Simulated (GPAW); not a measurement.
**AlAs: optical spectrum from first principles**

Wanted: where AlAs starts to absorb, how strongly, and its refractive index.

Program: GPAW 26.7.0. Level of theory: DFT, PBE, plane-wave PAW (GPAW data sets), scalar-relativistic, RPA, optical limit. Results are calculated unless marked as measured.

Report form: the programs' logs are mostly left out.

### 1. The structure

Symmetry: F-43m, No. 216, cubic system. Conventional cell: a = 5.661 Å, b = 5.661 Å, c = 5.661 Å, α = 90.00°, β = 90.00°, γ = 90.00°. Nearest to As lie 4 Al at 2.45 Å. Al has 4 As at 2.45 Å nearest. Farther neighbours are not listed.

Coordinates:

```cif
data_structure
_symmetry_space_group_name_H-M 'F-43m'
_symmetry_Int_Tables_number 216
_cell_length_a 5.6608
_cell_length_b 5.6608
_cell_length_c 5.6608
_cell_angle_alpha 90.000
_cell_angle_beta 90.000
_cell_angle_gamma 90.000
_cell_volume 181.40
loop_
_atom_site_label
_atom_site_type_symbol
_atom_site_symmetry_multiplicity
_atom_site_Wyckoff_symbol
_atom_site_fract_x
_atom_site_fract_y
_atom_site_fract_z
_atom_site_occupancy
As1 As 4 c 0.25000 0.25000 0.25000 1
Al1 Al 4 a 0.00000 0.00000 0.00000 1
```

### 2. Ground state

The self-consistent density comes first; it also tells whether there is a gap, which decides the occupations and the need for a Drude term.

This step: DFT, PBE, plane-wave PAW (GPAW data sets), scalar-relativistic, ground state (GPAW 26.7.0).

File gs.py:

```python
from ase import Atoms
from ase.dft.bandgap import bandgap
from gpaw import GPAW, PW, FermiDirac

atoms = Atoms(['As', 'Al'],
              cell=[[0.000000000000, 2.830400000000, 2.830400000000],
                    [2.830400000000, 0.000000000000, 2.830400000000],
                    [2.830400000000, 2.830400000000, 0.000000000000]],
              scaled_positions=[[0.750000000000, 0.750000000000, 0.750000000000],
                                [0.000000000000, 0.000000000000, 0.000000000000]],
              pbc=[True, True, True])
atoms.calc = GPAW(mode=PW(500), xc='PBE', kpts={'size': (8, 8, 8), 'gamma': True},
                  occupations=FermiDirac(0.05), maxiter=150, txt='gs.txt')
print('energy (eV)', atoms.get_potential_energy())
print('Fermi level (eV)', atoms.calc.get_fermi_level())
print('valence electrons', atoms.calc.get_number_of_electrons())
print('gap (eV)', bandgap(atoms.calc, output=None)[0])
print('direct gap (eV)', bandgap(atoms.calc, direct=True, output=None)[0])
atoms.calc.write('gs.gpw')
```

Launch:

```sh
$ OMP_NUM_THREADS=1 python gs.py
```

The job ended after 7 s (1 thread of Arm Neoverse V1, shared host; peak memory 0.13 GiB).

Read-outs, printed or worked out from the files:

- energy: -9.351 eV
- Fermi energy: 5.033 eV
- gap on the k-mesh: 1.432 eV
- direct gap on the mesh: 2.064 eV
- electrons: 8

There is a gap, 1.43 eV on this mesh (points off the mesh can give less), so no carriers' term is needed.

### 3. Bands for the response

At the fixed density, many empty bands are solved on the mesh of the response, since the spectrum sums over them.

This step: DFT, PBE, plane-wave PAW (GPAW data sets), scalar-relativistic, bands at fixed density (GPAW 26.7.0).

File nscf.py:

```python
from ase.dft.bandgap import bandgap
from gpaw import GPAW, FermiDirac

calc = GPAW('gs.gpw').fixed_density(kpts={'size': (14, 14, 14), 'gamma': True}, nbands=49, convergence={'bands': 43},
                                    occupations=FermiDirac(0.001), txt='nscf.txt')
print('gap (eV)', bandgap(calc, output=None)[0])
print('direct gap (eV)', bandgap(calc, direct=True, output=None)[0])
print('top band over the Fermi level (eV)', min(calc.get_eigenvalues(kpt=k)[42] for k in range(len(calc.get_ibz_k_points()))) - calc.get_fermi_level())
calc.write('full.gpw', mode='all')
```

Launch:

```sh
$ OMP_NUM_THREADS=1 python nscf.py
```

The job ended after 2.8 min (1 thread; peak memory 0.25 GiB).

### 4. Dielectric function, RPA

Local fields let the induced charge screen the field inside the cell, which as a rule lowers ε, most along directions where the density is uneven.

This step: DFT, PBE, plane-wave PAW (GPAW data sets), scalar-relativistic, RPA, optical limit (GPAW 26.7.0).

File df.py:

```python
from gpaw.response.df import DielectricFunction

df = DielectricFunction('full.gpw', frequencies={'type': 'nonlinear', 'domega0': 0.03, 'omega2': 8},
                        ecut=60,
                        eta=0.2,
                        nbands=43,
                        txt='df.txt')
for direction in ['x']:
    df.get_dielectric_function(xc='RPA', direction=direction, filename=f'df_{direction}.csv')
```

Launch:

```sh
$ OMP_NUM_THREADS=1 python df.py
```

Elapsed: 14 s, on 1 thread; peak memory 0.28 GiB.

Read-outs, printed or worked out from the files:

```
electronic dielectric constant ε∞, mean over x, y and z (by symmetry where fewer were run) : 8.530
main peak of Im epsilon, first axis                                                        : 4.174 eV
centre of weight of the strongest loss peak in the window                                  : 15.72 eV
```

Some rows of df_x.csv (energy; Re and Im without local fields; Re and Im with them):

```text
0.000000, 9.783113, -0.000000, 8.529603, 0.000000
0.619237, 9.972165, 0.127098, 8.686254, 0.105333
1.279498, 10.671836, 0.322617, 9.266439, 0.267996
1.984998, 12.381584, 0.948904, 10.681081, 0.811612
2.740552, 16.146719, 3.516078, 13.680949, 2.934147
3.551683, 16.456528, 12.066485, 13.531098, 9.632650
4.424758, 1.817359, 20.910106, 3.385195, 16.979313
5.367152, -3.210643, 11.858934, -1.784708, 9.816198
6.387465, -5.423421, 6.066271, -4.139358, 6.029625
7.495775, -3.392579, 3.473800, -2.493550, 3.319434
8.703980, -2.711970, 2.137203, -2.053752, 2.366707
10.026223, -1.861973, 1.250779, -1.458685, 1.519379
11.479449, -1.111281, 0.658072, -0.967444, 0.832073
13.084136, -0.511076, 0.391496, -0.429803, 0.434696
14.865263, -0.156981, 0.306165, -0.050532, 0.323758
16.853625, 0.093662, 0.196380, 0.173659, 0.253154
19.087623, 0.281945, 0.129706, 0.336158, 0.189105
21.615770, 0.446734, 0.098044, 0.499733, 0.134614
24.500258, 0.556836, 0.076345, 0.621592, 0.130487
27.822136, 0.654730, 0.037945, 0.652432, 0.107924
31.689054, 0.743883, 0.020620, 0.733414, 0.041927
```

Values under the direct gap are tails of Lorentzian lines. The Im ε, E ∥ x by photon energy; read off at these points:

| photon energy (eV) | Im ε, E ∥ x |
| --- | --- |
| 0 | 0 |
| 2 | 0.835 |
| 4 | 16.9 |
| 6 | 8.09 |
| 8 | 3.08 |
| 10 | 1.53 |
| 12 | 0.659 |
| 14 | 0.374 |
| 16 | 0.312 |
| 18 | 0.215 |
| 20 | 0.173 |
| 22 | 0.132 |
| 24 | 0.127 |
| 26 | 0.129 |
| 28 | 0.105 |
| 30 | 0.0656 |
| 32 | 0.0433 |
| 34 | 0.0435 |
| 36 | 0.0360 |

The Re ε, E ∥ x by photon energy:

```csv
photon energy (eV),"Re ε, E ∥ x"
0,8.53
1,8.96
2,10.7
3,14.4
4,12.6
5,-3.43
6,-2.51
7,-3.05
8,-2.49
9,-1.92
10,-1.46
11,-1.16
12,-0.765
13,-0.458
14,-0.191
15,-0.0151
16,0.102
17,0.193
18,0.316
19,0.327
20,0.420
21,0.462
22,0.514
23,0.566
24,0.610
25,0.635
26,0.618
27,0.651
28,0.653
29,0.673
30,0.689
31,0.713
32,0.742
33,0.755
34,0.770
35,0.778
36,0.783
```

The refractive index n and extinction k by photon energy:

```csv
photon energy (eV),n,k
0,2.92,0
1,2.99,0.0313
2,3.28,0.127
3,3.86,0.741
4,4.11,2.06
5,2.03,2.75
6,1.73,2.34
7,1.07,2.05
8,0.857,1.80
9,0.660,1.54
10,0.572,1.34
11,0.402,1.15
12,0.350,0.942
13,0.300,0.740
14,0.338,0.553
15,0.389,0.408
16,0.464,0.337
17,0.503,0.246
18,0.591,0.182
19,0.595,0.164
20,0.661,0.131
21,0.687,0.105
22,0.722,0.0915
23,0.757,0.0831
24,0.785,0.0811
25,0.802,0.0881
26,0.790,0.0815
27,0.810,0.0694
28,0.811,0.0646
29,0.821,0.0479
30,0.831,0.0395
31,0.845,0.0281
32,0.862,0.0251
33,0.869,0.0249
34,0.878,0.0248
35,0.883,0.0251
36,0.885,0.0203
```

The reflectivity at normal incidence, E ∥ x by photon energy; read off at these points:

| photon energy (eV) | reflectivity at normal incidence, E ∥ x (%) |
| --- | --- |
| 0.0 | 24.0 |
| 2.0 | 28.4 |
| 4.0 | 45.8 |
| 4.8 | 54.0 |
| 6.0 | 46.6 |
| 6.3 | 53.6 |
| 8.0 | 48.7 |
| 10.0 | 46.3 |
| 10.9 | 51.7 |
| 12.0 | 48.3 |
| 14.0 | 35.4 |
| 16.0 | 17.8 |
| 18.0 | 7.81 |
| 20.0 | 4.76 |
| 22.0 | 2.87 |
| 24.0 | 1.65 |
| 26.0 | 1.58 |
| 28.0 | 1.22 |
| 30.0 | 0.898 |
| 32.0 | 0.571 |
| 34.0 | 0.441 |
| 36.0 | 0.384 |

Values under the direct gap are tails of Lorentzian lines. Table of Im ε, E ∥ x by photon energy; read off at these points:

| photon energy (eV) | without local fields | with local fields |
| --- | --- | --- |
| 0.0 | 0 | 0 |
| 1.0 | 0.226 | 0.187 |
| 2.0 | 0.975 | 0.835 |
| 3.0 | 6.88 | 5.72 |
| 4.0 | 22.6 | 16.9 |
| 4.2 | 24.1 | 19.0 |
| 5.0 | 12.4 | 11.1 |
| 6.0 | 9.19 | 8.09 |
| 7.0 | 4.61 | 4.38 |
| 8.0 | 2.91 | 3.08 |
| 9.0 | 1.81 | 2.03 |
| 10.0 | 1.27 | 1.53 |
| 11.0 | 0.726 | 0.926 |
| 12.0 | 0.545 | 0.659 |
| 13.0 | 0.395 | 0.444 |
| 14.0 | 0.352 | 0.374 |
| 15.0 | 0.308 | 0.318 |
| 16.0 | 0.257 | 0.312 |
| 17.0 | 0.196 | 0.247 |
| 18.0 | 0.209 | 0.215 |
| 19.0 | 0.131 | 0.195 |
| 20.0 | 0.134 | 0.173 |
| 21.0 | 0.105 | 0.145 |
| 22.0 | 0.0895 | 0.132 |
| 23.0 | 0.0858 | 0.126 |
| 24.0 | 0.0845 | 0.127 |
| 25.0 | 0.0687 | 0.141 |
| 26.0 | 0.0455 | 0.129 |
| 27.0 | 0.0454 | 0.112 |
| 28.0 | 0.0361 | 0.105 |
| 29.0 | 0.0293 | 0.0786 |
| 30.0 | 0.0244 | 0.0656 |
| 31.0 | 0.0214 | 0.0474 |
| 32.0 | 0.0211 | 0.0433 |
| 33.0 | 0.0206 | 0.0433 |
| 34.0 | 0.0192 | 0.0435 |
| 35.0 | 0.0178 | 0.0443 |
| 36.0 | 0.0142 | 0.0360 |

Optical constants at common wavelengths, from n + ik = √ε:

```csv
wavelength (nm),n,k,R (%),1/α
1064,3.02,0.038,25.3,2.2 µm
800,3.11,0.061,26.4,1.0 µm
532,3.44,0.193,30.4,220 nm
405,3.85,0.804,36.3,40 nm
308,4.08,2.143,46.3,11 nm
248,2.03,2.748,51.5,7.2 nm
193,1.24,2.358,53.2,6.5 nm
```

Below the direct gap, k and the depth come from the tails of the Lorentzian lines, not from transitions.

Rows near the edge hang on the gap, which this functional as a rule makes too small, and phonon-assisted absorption is left out.

### 5. What came out

```yaml
electronic_dielectric_constant_eps_infinity_mean_over_x_y_and_z_by_symmetry_where_fewer_were_run_rpa: 8.53
main_peak_of_im_epsilon_first_axis: 4.17 eV
centre_of_weight_of_the_strongest_loss_peak_in_the_window_first_axis: 15.7 eV
```

In words: At this level (PBE, RPA) AlAs has ε∞ = 8.53 and n = 2.97 at 1550 nm, and Im ε peaks at 4.2 eV. On the mesh the gap is 1.43 eV and the least direct gap 2.06 eV, so on this mesh the band edges lie at different points. Local fields change the static value along x from 9.78 to 8.53 (-13 %). Distinct maxima of Im ε, read by a parabola through the highest points, lie at 4.17 eV (19) and 4.64 eV (18). Excitons and phonon-assisted transitions are missing; PBE gaps are as a rule too small, which pulls the onset down and ε∞ up. The sum runs over mesh points, so small or evenly spaced maxima can still be ripples of the mesh.

[Machine, clock and banner lines and Python warnings are left out of the logs.]

[Logs are printed without paths, hosts, clocks, repeated set-up lines and the standing remarks that a program may print on its own settings, such as how far it seeks lower states.]

[Hosts, paths, dates, database ids (printed as entryN), source tags and the programs' standing remarks are cut or masked in the printed files.]
